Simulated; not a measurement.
Consider AgBr (F-43m).

Symmetry: F-43m, No. 216, cubic system. The conventional cell has a = 6.240 Å, b = 6.240 Å, c = 6.240 Å, α = 90.00°, β = 90.00°, γ = 90.00°. Nearest to Ag lie 4 Br at 2.70 Å. Br has 4 Ag at 2.70 Å nearest. Farther neighbours and most contacts between anions are not listed.

```cif
data_structure
_symmetry_space_group_name_H-M 'P 1'
_symmetry_Int_Tables_number 1
_cell_length_a 4.4122
_cell_length_b 4.4122
_cell_length_c 4.4122
_cell_angle_alpha 60.000
_cell_angle_beta 60.000
_cell_angle_gamma 60.000
_cell_volume 60.74
loop_
_atom_site_label
_atom_site_type_symbol
_atom_site_fract_x
_atom_site_fract_y
_atom_site_fract_z
_atom_site_occupancy
Ag1 Ag 0.00000 0.00000 0.00000 1
Br2 Br 0.75000 0.75000 0.75000 1
```

The cell and positions are those that the Materials Project relaxed with its own functionals (PBE, PBE+U or r2SCAN), kept fixed. This is not the form that AgBr usually takes at ambient conditions. PAW set soft_2, made with PBE.

A constrained-RPA run (non-magnetic LDA; Ag d + anion p, bands v8 to v1, 6×6×6 mesh, medium accuracy) builds 8 functions on bands 4.3 eV wide, with 16.0 electrons in the window. The bare on-site interaction is 18.6 eV and the bare J 0.71 eV.

What U and J survive the screening?

On the Ag d shell, U = 6.05 eV (33 % of the bare value), U′ = 4.98 eV, J = 0.54 eV.

The parent state is non-magnetic and the interaction static (zero frequency); U depends on the window and the orbitals, so it belongs to this model alone. A window that holds the anion p bands defines a model with explicit ligands; its U belongs to that model and is not the U of DFT+U.

Cost of the run (SCF and constrained RPA, LDA, AgBr, 2 atoms, k-mesh 6×6×6, cutoff 420 eV, screening k-mesh 6×6×6): 17 min of wall time on 4 threads of Arm Neoverse V1, shared host.

[Paths, hosts, dates, memory and timing lines, banners, echoed tables and standing remarks are left out of the program output.]

[Logs are printed without paths, hosts, clocks, repeated set-up lines and the standing remarks that a program may print on its own settings, such as how far it seeks lower states.]

[Runs of the session that timed out or met a known fault of the program may be left out.]

[Hosts, paths, dates, database ids (printed as entryN), source tags and the programs' standing remarks are cut or masked in the printed files.]
